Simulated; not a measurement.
# Quasi-harmonic thermodynamics of TlCl (Pm-3m)

How much does TlCl expand with temperature?

Program: an electronic-structure code. Level of theory: DFT RPBE, scalar-relativistic, plane waves, PAW. Results are calculated unless marked as measured.

The database entry behind the starting cell differs from later determinations by our own check (0.1 to 0.3 % short, probably kX units), so it need not match the best structure at ambient conditions.

## (1) The starting structure

Symmetry: Pm-3m, No. 221, cubic system. Conventional cell: a = 3.834 Å, b = 3.834 Å, c = 3.834 Å, α = 90.00°, β = 90.00°, γ = 90.00°. Nearest to Tl lie 8 Cl at 3.32 Å. Nearest to Cl lie 8 Tl at 3.32 Å. Farther neighbours and most contacts between anions are not listed.

Structure file:

```cif
data_structure
_symmetry_space_group_name_H-M 'P 1'
_symmetry_Int_Tables_number 1
_cell_length_a 3.8340
_cell_length_b 3.8340
_cell_length_c 3.8340
_cell_angle_alpha 90.000
_cell_angle_beta 90.000
_cell_angle_gamma 90.000
_cell_volume 56.36
loop_
_atom_site_label
_atom_site_type_symbol
_atom_site_fract_x
_atom_site_fract_y
_atom_site_fract_z
_atom_site_occupancy
Tl1 Tl 0.00000 0.00000 0.00000 1
Cl2 Cl 0.50000 0.50000 0.50000 1
```

## (2) A first coarse run

A cheap single point shows whether the cell is a metal or an insulator and how far it is from rest; that sets the k-mesh and the occupations of what follows.

input.yaml

```yaml
crystal:
  lattice:
    - [3.834, 0.0, 0.0]
    - [0.0, 3.834, 0.0]
    - [0.0, 0.0, 3.834]
  atoms:
    - { symbol: Tl, position: [0.0, 0.0, 0.0] }
    - { symbol: Cl, position: [0.5, 0.5, 0.5] }
kpoints:
  mp_grid: { grid: [6, 6, 6] }
hamiltonian:
  xc: rpbe
scf:
  occupations: { method: gaussian, width: 0.1 }
output:
  forces: true
  stress: true
  eigenvalues: true
```

On the command line:

```sh
$ dft run input.yaml --threads 4 --pin off --max-ram 8192MiB --backend cpu --events-out ev --progress --plain --runs-dir out
```

Numbers of over 12 decimals in the logs are rounded to 6 here.

Log:

```text
Engine: dft, aarch64-unknown-linux-gnu
Pseudopotentials: kind: paw
Pseudopotential: Tl, paw, valence charge 13, recommended cutoff 420 eV (normal), Tl.paw
Pseudopotential: Cl, paw, valence charge 7, recommended cutoff 420 eV (normal), Cl.paw
Functional definition: RPBE
  parameter kappa = 0.804
  parameter beta = 0.066725
  exchange = rpbe_x(kappa = kappa, mu = beta*pi^2/3)
  correlation = pbe_c(beta = beta)
Crystal: 2 atoms, lattice volume = 56.358 Å³
Basis set: ecut = 420 eV, 1141 PW (Γ), exchange–correlation on 54×54×54 points (8 copies of the dense FFT grid, shifted against one another)
Bands: 14, of which v1, the nominal top of the filled ones, is band 10 counted from 1 (9 counted from 0)
Symmetry: 48 space group operations
Space group: Pm-3m (ITA 221), of the structure as read, at distance tolerance 3.8e-5 Å
k-points: 20 of 216
Non-local potential: Tl, projectors of the file, l = 0: 2, l = 1: 2, l = 2: 2, l = 3: 1
Non-local potential: Cl, projectors of the file, l = 0: 2, l = 1: 2, l = 2: 2
PAW form: soft (Blöchl's): semilocal exchange-correlation on the pseudo side does not see the compensation charge
PAW frozen core: Tl, regenerated for the run's functional, and the local potential with it (the file was generated under x = pbe(κ = 0.804, μ = 0.219515), c = pbe(β = 0.066725))
PAW frozen core: Cl, regenerated for the run's functional, and the local potential with it (the file was generated under x = pbe(κ = 0.804, μ = 0.219515), c = pbe(β = 0.066725))
PAW one-centre angular grid: Tl, 590 points (default); XC on 64 Gauss nodes
PAW one-centre angular grid: Cl, 110 points (default); XC on 64 Gauss nodes
Initial density: superposition of atomic densities (neutral atoms: chi_scale 0, normalization atom), corrected by the library's trained network
Initial wavefunctions: pseudopotential atomic-orbital guess
Functional: x = rpbe, c = pbe(β = 0.066725)
SCF iter   1: F=—  HF=-12544.332039 eV  |F-HF|=—  |Δ(HF+E_count)|=         —  Δρ=3.44e-3  dr2=8.88e-3  ethr=1.77e-3  ⟨swp⟩=6.0  Hψ=1558  notcnv=0
preconditioner: auto → none  [insulator: Δε(μ)=2.252 eV  Ē_g=13.610 eV  σ=0.100 eV  W_gap=1.00  n_scr=6 (ndim 8)  ℏωp=22.1 eV  f_vac=0.000  D(μ)=0.00/eV (n_scr^D=0)  ε∞_Penn≈3.6]
SCF iter   2: F=—  HF=-12544.330453 eV  |F-HF|=—  |Δ(HF+E_count)|=   1.59e-3  Δρ=1.80e-3  dr2=2.10e-3  ethr=4.44e-5  ⟨swp⟩=3.0  Hψ=642  notcnv=0
SCF iter   3: F=—  HF=-12544.329822 eV  |F-HF|=—  |Δ(HF+E_count)|=   6.31e-4  Δρ=5.96e-4  dr2=9.98e-5  ethr=1.05e-5  ⟨swp⟩=2.0  Hψ=369  notcnv=0
SCF iter   4: F=—  HF=-12544.329840 eV  |F-HF|=—  |Δ(HF+E_count)|=   1.74e-5  Δρ=1.97e-4  dr2=1.93e-5  ethr=4.99e-7  ⟨swp⟩=2.1  Hψ=434  notcnv=0
SCF iter   5: F=—  HF=-12544.329843 eV  |F-HF|=—  |Δ(HF+E_count)|=   3.86e-6  Δρ=1.89e-5  dr2=2.74e-7  ethr=9.64e-8  ⟨swp⟩=2.2  Hψ=409  notcnv=0
SCF iter   6: F=-12544.329843 eV  HF=-12544.329843 eV  |F-HF|=1.77e-8  |Δ(HF+E_count)|=   6.31e-8  Δρ=5.07e-6  dr2=2.32e-8  ethr=5.00e-10  ⟨swp⟩=5.8  Hψ=1373  notcnv=0
SCF 1 converged in 6 iterations: F = -12544.329843 eV  dr2 = 2.32e-8
  greatest PAW one-centre occupation: 0.968 electrons in one spin orbital (limit 2), on the Tl atom at site 0 (counted from 0), in its partial waves of l = 2
SCF converged after 6 iterations
Free energy (F): -12544.329843 eV
Harris-Foulkes:  -12544.329843 eV  (|F-HF|=1.77e-8)
Internal energy: -12544.329843 eV  (E = F + TS)
E sigma→0 (E₀):  -12544.329843 eV
Fermi energy:    6.466437 eV
--- Per-component energies (eV) ---
  E_band       = -36.322144
  E_kinetic    = 493.168738
  E_local      = -1192.249920  (includes V_loc(G=0)·N_el)
  E_nonlocal   = 345.548108
  E_hartree    = 423.392686
  E_xc         = -339.784795
  E_vxc        = -264.811479  (∫ρ·V_xc dr)
  E_paw        = -10838.848022  (= ΣΔE_a)
  E_vpaw       = -264.765303  (= ΣTr[D̂ρ^β])
  E_aug_tail   = 0.000122  (compensation charges beyond the density's cutoff)
  E_ewald      = -1435.613851
  E_core_change = 0.057091  (= ΣΔE_core)
  E_smearing   = -0.000000  (= −TS)
  E_closure    = -0.000000  (closes the sum)
  Σ components = -12544.329843   (vs F -12544.329843, Δ=0.00e0)
--- Forces (eV/Å), atoms counted from 1 ---
  atom   1  Tl    -0.00000000     0.00000000    -0.00000000
  atom   2  Cl     0.00000000     0.00000000    -0.00000000
  max |Σ_I F_I| component: 1.02e-30 eV/Å
--- Stress (GPa, compression-positive) ---
        3.533560       0.000000       0.000000
        0.000000       3.533560       0.000000
        0.000000       0.000000       3.533560
  P = ⅓ Tr σ = 3.5336 GPa (35.336 kbar)
--- Band table (eV; the first three rows and the last of 20) ---
  k-point 0: bands = [... 6 lower, 0.8698, 3.8260, 3.8260, 3.8260, 13.2593, 13.2593, 13.2593, 13.3009]
  k-point 1: bands = [... 6 lower, 0.6249, 3.9253, 3.9253, 4.0630, 11.1077, 12.9385, 12.9385, 13.4654]
  k-point 2: bands = [... 6 lower, 0.1766, 4.1350, 4.1350, 4.7294, 8.8114, 12.3078, 12.3078, 13.8971]
  k-point 19: bands = [... 6 lower, 3.2294, 3.3432, 3.3432, 3.3432, 8.0217, 8.0217, 8.0217, 18.3740]
```

Elapsed: 1.1 s, on 4 threads of Arm Neoverse V1, shared host; peak memory 0.24 GiB.

Reading the cycles: dr2 is the Hartree energy of the density residual (eV), the measure of convergence; HF is the Harris–Foulkes estimate of the energy, which meets the free energy F at convergence.

Numbers from this step:

| Item | Value |
| --- | --- |
| pressure | 3.534 GPa |
| gap on the k-mesh | 2.231 eV |
| volume per atom | 28.18 Å³ |

The start is under 3.5 GPa at this level and looks like an insulator or semiconductor on this mesh.

## (3) Finding the static equilibrium

The vibrations must be taken about the equilibrium of this functional, not about the starting cell, so the structure is relaxed.

input.yaml, the sections that differ from step 2:

```yaml
kpoints:
  mp_grid: { grid: [8, 8, 8] }
scf:
  occupations: { method: gaussian, width: 0.02 }
relax:
  adjacent_minimum: "off"
  f_tol: 0.005
  max_steps: 80
  cell: { stress_tol: 0.05 }
# crystal, hamiltonian, output: as in step 2
```

Log:

```text
[...]
Crystal: 2 atoms, lattice volume = 56.358 Å³
Basis set: ecut = 420 eV, 1141 PW (Γ), exchange–correlation on 54×54×54 points (8 copies of the dense FFT grid, shifted against one another)
Bands: 14, of which v1, the nominal top of the filled ones, is band 10 counted from 1 (9 counted from 0)
Symmetry: 48 space group operations
[...]
k-points: 35 of 512
[...]
SCF iter   1: F=—  HF=-12544.332335 eV  |F-HF|=—  |Δ(HF+E_count)|=         —  Δρ=3.43e-3  dr2=8.81e-3  ethr=1.77e-3  ⟨swp⟩=6.3  Hψ=2751  notcnv=0
[...]
SCF iter   6: F=-12544.330106 eV  HF=-12544.330107 eV  |F-HF|=2.91e-8  |Δ(HF+E_count)|=   5.36e-8  Δρ=6.34e-6  dr2=3.75e-8  ethr=5.00e-10  ⟨swp⟩=5.9  Hψ=2396  notcnv=0
SCF 1 converged in 6 iterations: F = -12544.330106 eV  dr2 = 3.75e-8
[...]
relax step   1: F+E_penalty+E_count = -12544.33010650 eV  Δ(F+E_penalty+E_count) = +0.000e0 eV  max|allowed force component| = 2.416e-30 eV/Å  Δτ_max = 0.0000 Å  P = +3.528 GPa  Ω = 56.358 Å³  (6 SCF iters, dr2 threshold 1.00e-7 eV, accepted)
Crystal: 2 atoms, lattice volume = 61.216 Å³
Basis set: ecut = 420 eV, 1213 PW (Γ), exchange–correlation on 54×54×54 points (8 copies of the dense FFT grid, shifted against one another)
[...]
iter 1 solved again at ethr=8.48e-5 eV; its pass at ethr=3.10e-3 eV (dr2=1.70e-2 eV) is discarded
[...]
SCF iter   6: F=-12544.401415 eV  HF=-12544.401415 eV  |F-HF|=6.36e-8  |Δ(HF+E_count)|=   3.31e-7  Δρ=6.79e-6  dr2=2.89e-8  ethr=1.00e-9  ⟨swp⟩=5.1  Hψ=2272  notcnv=0
SCF 2 converged in 6 iterations: F = -12544.401415 eV  dr2 = 2.89e-8
relax step   2: F+E_penalty+E_count = -12544.40141548 eV  Δ(F+E_penalty+E_count) = -7.131e-2 eV  max|allowed force component| = 6.368e-31 eV/Å  Δτ_max = 0.0000 Å  P = +1.387 GPa  Ω = 61.216 Å³  energy of the carried Pulay correction = -6.948e-4 eV  (6 SCF iters, dr2 threshold 2.00e-7 eV, accepted)
Crystal: 2 atoms, lattice volume = 64.831 Å³
Basis set: ecut = 420 eV, 1309 PW (Γ), exchange–correlation on 54×54×54 points (8 copies of the dense FFT grid, shifted against one another)
[...]
SCF iter   5: F=-12544.419566 eV  HF=-12544.419566 eV  |F-HF|=7.83e-8  |Δ(HF+E_count)|=   5.40e-6  Δρ=1.48e-5  dr2=1.69e-7  ethr=1.00e-9  ⟨swp⟩=7.0  Hψ=2561  notcnv=0
SCF 3 converged in 5 iterations: F = -12544.419566 eV  dr2 = 1.69e-7
relax step   3: F+E_penalty+E_count = -12544.41956596 eV  Δ(F+E_penalty+E_count) = -1.815e-2 eV  max|allowed force component| = 4.733e-30 eV/Å  Δτ_max = 0.0000 Å  P = +0.321 GPa  Ω = 64.831 Å³  energy of the carried Pulay correction = -1.155e-3 eV  (5 SCF iters, dr2 threshold 2.00e-7 eV, accepted)
[...]
relax step   4: F+E_penalty+E_count = -12544.42074944 eV  Δ(F+E_penalty+E_count) = -1.183e-3 eV  max|allowed force component| = 1.323e-30 eV/Å  Δτ_max = 0.0000 Å  P = -0.005 GPa  Ω = 66.225 Å³  energy of the carried Pulay correction = -1.321e-3 eV  (5 SCF iters, dr2 threshold 2.00e-7 eV, accepted)
Basis set: ecut = 420 eV, 1309 PW (Γ), exchange–correlation on 60×60×60 points (8 copies of the dense FFT grid, shifted against one another)
[...]
SCF iter   1: F=—  HF=-12544.421727 eV  |F-HF|=—  |Δ(HF+E_count)|=         —  Δρ=1.81e-4  dr2=3.73e-6  ethr=4.36e-6  ⟨swp⟩=2.2  Hψ=3956  notcnv=0
eigensolver tolerance schedule: the retry pair's looser diagonalisation over-reported the residual by 232.93 of it (diagonalisation noise at 0.49 of the residual, at the tolerance the schedule requests for it); recorded, not acted on — ethr = c·dr2/N_el stays at c = 1.0e-1
[...]
SCF iter   2: F=—  HF=-12544.421805 eV  |F-HF|=—  |Δ(HF+E_count)|=   7.79e-5  Δρ=9.21e-5  dr2=8.32e-7  ethr=1.86e-8  ⟨swp⟩=2.0  Hψ=836  notcnv=0
[...]
SCF iter   6: F=-12544.421828 eV  HF=-12544.421828 eV  |F-HF|=2.91e-11  |Δ(HF+E_count)|=   1.05e-9  Δρ=1.46e-7  dr2=1.30e-11  ethr=1.00e-12  ⟨swp⟩=4.1  Hψ=2311  notcnv=0
SCF 5 converged in 6 iterations: F = -12544.421828 eV  dr2 = 1.30e-11
relax step   5: F+E_penalty+E_count = -12544.42182841 eV  Δ(F+E_penalty+E_count) = -1.079e-3 eV  max|allowed force component| = 5.013e-31 eV/Å  Δτ_max = 0.0000 Å  P = -0.012 GPa  Ω = 66.225 Å³  stress off target by 1.25e-2 GPa  SCF on the basis re-selected at this cell (its energy is not comparable with the rows above)  (6 SCF iters)
basis re-selected at this cell: Δ(F+E_penalty+E_count) = -1.079e-3 eV, ΔP = -0.008 GPa vs the last step (what re-selecting the basis moved, of the pressure what is left beyond the Pulay correction that the steps carried, after the strain that the cell walked since its last selection, with what the two solves' SCF thresholds leave and, on support functions, any second-order correction that the steps lacked; it is no measure of the basis error at this ecutwfc). The dense FFT grid was sized anew with the basis: this SCF ran on 30×30×30 points, the steps before it on 27×27×27, so part of this shift can come from that change (see relax.cell in the input reference). [rest of the remark cut]
SCF converged after 6 iterations
Free energy (F): -12544.421828 eV
[...]
Internal energy: -12544.421828 eV  (E = F + TS)
E sigma→0 (E₀):  -12544.421828 eV
Fermi energy:    4.660259 eV
[...]
--- Stress (GPa, compression-positive) ---
       -0.012489      -0.000000       0.000000
       -0.000000      -0.012489      -0.000000
        0.000000      -0.000000      -0.012489
  P = ⅓ Tr σ = -0.0125 GPa (-0.125 kbar)
--- Band table (eV; the first three rows and the last of 35) ---
  k-point 0: bands = [... 6 lower, -0.7945, 2.5134, 2.5134, 2.5134, 10.6603, 10.6603, 10.6603, 11.6866]
  k-point 1: bands = [... 6 lower, -0.8499, 2.5541, 2.5541, 2.5708, 9.4550, 10.5531, 10.5531, 11.7882]
  k-point 2: bands = [... 6 lower, -0.9882, 2.6551, 2.6551, 2.7761, 7.8398, 10.2867, 10.2867, 12.0827]
  k-point 34: bands = [... 6 lower, 1.0085, 2.1005, 2.1005, 2.1005, 6.5491, 6.5491, 6.5491, 15.5886]
--- Relaxed structure (4 steps of the walk, 4 accepted, 1 SCFs on fresh bases) ---
  F+E_penalty+E_count = -12544.42182841 eV   max|allowed force component| = 5.013e-31 eV/Å   (the final SCF, on the basis selected at the relaxed cell)
  cell:  # Å, volume = 66.2250 Å³
    - [4.045826, 0, 0]
    - [0, 4.045826, 0.0]
    - [0, 0.0, 4.045826]
  atoms:
    - { symbol: Tl, position: [0, 0, 0] }
    - { symbol: Cl, position: [0.5, 0.5, 0.5] }
```

Run time: 3.4 s. Hardware: 4 threads; peak memory 0.24 GiB; 11 s of CPU time.

Relaxation path:

| step | energy less that of the first step (eV) | largest force component (eV/Å) | pressure (GPa) | volume (Å³) |
| --- | --- | --- | --- | --- |
| 1 | 0.0000 | 0.0000 | 3.53 | 56.36 |
| 2 | -0.0713 | 0.0000 | 1.39 | 61.22 |
| 3 | -0.0895 | 0.0000 | 0.32 | 64.83 |
| 4 | -0.0906 | 0.0000 | 0.00 | 66.22 |
| 5* | -0.0917 | 0.0000 | -0.01 | 66.22 |

Relaxation steps marked * repeat the geometry before them on a plane-wave basis chosen anew for their cell, so energy and pressure can jump there.

Forces are held to the 48 operations that the run works with; a distortion that breaks them can't arise in this run.

| conventional cell, symmetrised | before | after | change |
| --- | --- | --- | --- |
| a (Å) | 3.834 | 4.046 | +5.5 % |
| b (Å) | 3.834 | 4.046 | +5.5 % |
| c (Å) | 3.834 | 4.046 | +5.5 % |
| volume (Å³/atom) | 28.18 | 33.11 | +17.5 % |

The relaxed structure:

```xyz
2
Lattice="4.0458 0.0000 0.0000 0.0000 4.0458 0.0000 0.0000 0.0000 4.0458" Properties=species:S:1:pos:R:3 pbc="T T T"
Tl    0.0000    0.0000    0.0000
Cl    2.0229    2.0229    2.0229
```

This step gave:

```
pressure          : -0.01249 GPa
gap on the k-mesh : 2.590 eV
volume per atom   : 33.11 Å³
```

The relaxation ends with a pressure of -0.01 GPa.

## (4) A second relaxation

The relaxation is run once more from where the first one ended, as the script does after a large change of volume or of the gap, with mesh and occupations reviewed.

input.yaml, the sections that differ from step 3:

```yaml
crystal:
  lattice:
    - [4.0458263334, 0.0, 0.0]
    - [0.0, 4.0458263334, 0.0]
    - [0.0, 0.0, 4.0458263334]
  atoms:
    - { symbol: Tl, position: [0.0, 0.0, 0.0] }
    - { symbol: Cl, position: [0.5, 0.5, 0.5] }
kpoints:
  mp_grid: { grid: [6, 6, 6] }
# hamiltonian, scf, output, relax: as in step 3
```

Log:

```text
[...]
Crystal: 2 atoms, lattice volume = 66.225 Å³
Basis set: ecut = 420 eV, 1309 PW (Γ), exchange–correlation on 60×60×60 points (8 copies of the dense FFT grid, shifted against one another)
Bands: 14, of which v1, the nominal top of the filled ones, is band 10 counted from 1 (9 counted from 0)
Symmetry: 48 space group operations
[...]
k-points: 20 of 216
[...]
k-point 19: bands = [... 6 lower, 1.0085, 2.1007, 2.1007, 2.1007, 6.5491, 6.5491, 6.5491, 15.5887]
--- Relaxed structure (1 steps of the walk, 1 accepted, 1 SCFs on fresh bases) ---
[...]
cell:  # Å, volume = 66.2250 Å³
    - [4.0458263334, 0.0, 0.0]
    - [0.0, 4.0458263334, 0.0]
    - [0.0, 0.0, 4.0458263334]
  atoms:
    - { symbol: Tl, position: [0.0, 0.0, 0.0] }
    - { symbol: Cl, position: [0.5, 0.5, 0.5] }
[key lines of the parts left out:]
SCF converged after 8 iterations
Free energy (F): -12544.421740 eV
Fermi energy:    4.660350 eV
P = ⅓ Tr σ = -0.0110 GPa (-0.110 kbar)
```

Elapsed: 1.1 s, on 4 threads; peak memory 0.27 GiB; 3.5 s of CPU time.

Little changed from the start: no atom moved by 0.005 Å and no cell edge by 0.1 %.

Numbers from this step:

| Property | Result |
| --- | --- |
| pressure | -0.01101 GPa |

## (5) Relaxing to small residual forces and stress

The relaxation is repeated with tighter thresholds on force and stress, since phonons are sensitive to what is left; a change of mesh or smearing in the input moves the cell too.

input.yaml, the sections that differ from step 4:

```yaml
kpoints:
  mp_grid: { grid: [8, 8, 8] }
scf:
  occupations: { method: fixed }
relax:
  adjacent_minimum: "off"
  f_tol: 0.001
  max_steps: 60
  cell: { stress_tol: 0.01 }
# crystal, hamiltonian, output: as in step 4
```

Log:

```text
[...]
Crystal: 2 atoms, lattice volume = 66.225 Å³
Basis set: ecut = 420 eV, 1309 PW (Γ), exchange–correlation on 60×60×60 points (8 copies of the dense FFT grid, shifted against one another)
Bands: 14, of which v1, the nominal top of the filled ones, is band 10 counted from 1 (9 counted from 0)
Symmetry: 48 space group operations
[...]
k-points: 35 of 512
[...]
k-point 34: bands = [... 6 lower, 1.0125, 2.1027, 2.1027, 2.1027, 6.5518, 6.5518, 6.5518, 15.5936]
--- Relaxed structure (2 steps of the walk, 2 accepted, 1 SCFs on fresh bases) ---
[...]
cell:  # Å, volume = 66.2042 Å³
    - [4.045403, 0, 0.0]
    - [0, 4.045403, 0.0]
    - [0.0, 0.0, 4.045403]
  atoms:
    - { symbol: Tl, position: [0.0, 0, 0] }
    - { symbol: Cl, position: [0.5, 0.5, 0.5] }
[key lines of the parts left out:]
SCF converged after 10 iterations
Free energy (F): -12544.421822 eV
Fermi energy:    3.368766 eV
P = ⅓ Tr σ = -0.0080 GPa (-0.080 kbar)
```

The job ended after 2.2 s (4 threads; peak memory 0.27 GiB; 7.4 s of CPU time).

Little changed from the start: no atom moved by 0.005 Å and no cell edge by 0.1 %.

Numbers from this step:

| Property | Result |
| --- | --- |
| pressure | -0.007953 GPa |
| gap on the k-mesh | 2.589 eV |
| volume per atom | 33.10 Å³ |

The residual pressure is -0.0080 GPa, small enough for phonons.

(Part 1 of 2 ends here.)

[Logs are printed without paths, hosts, clocks, repeated set-up lines and the standing remarks that a program may print on its own settings, such as how far it seeks lower states.]

[Hosts, paths, dates, database ids (printed as entryN), source tags and the programs' standing remarks are cut or masked in the printed files.]

[A step with changed settings may run another functional than the one named; its input shows which.]
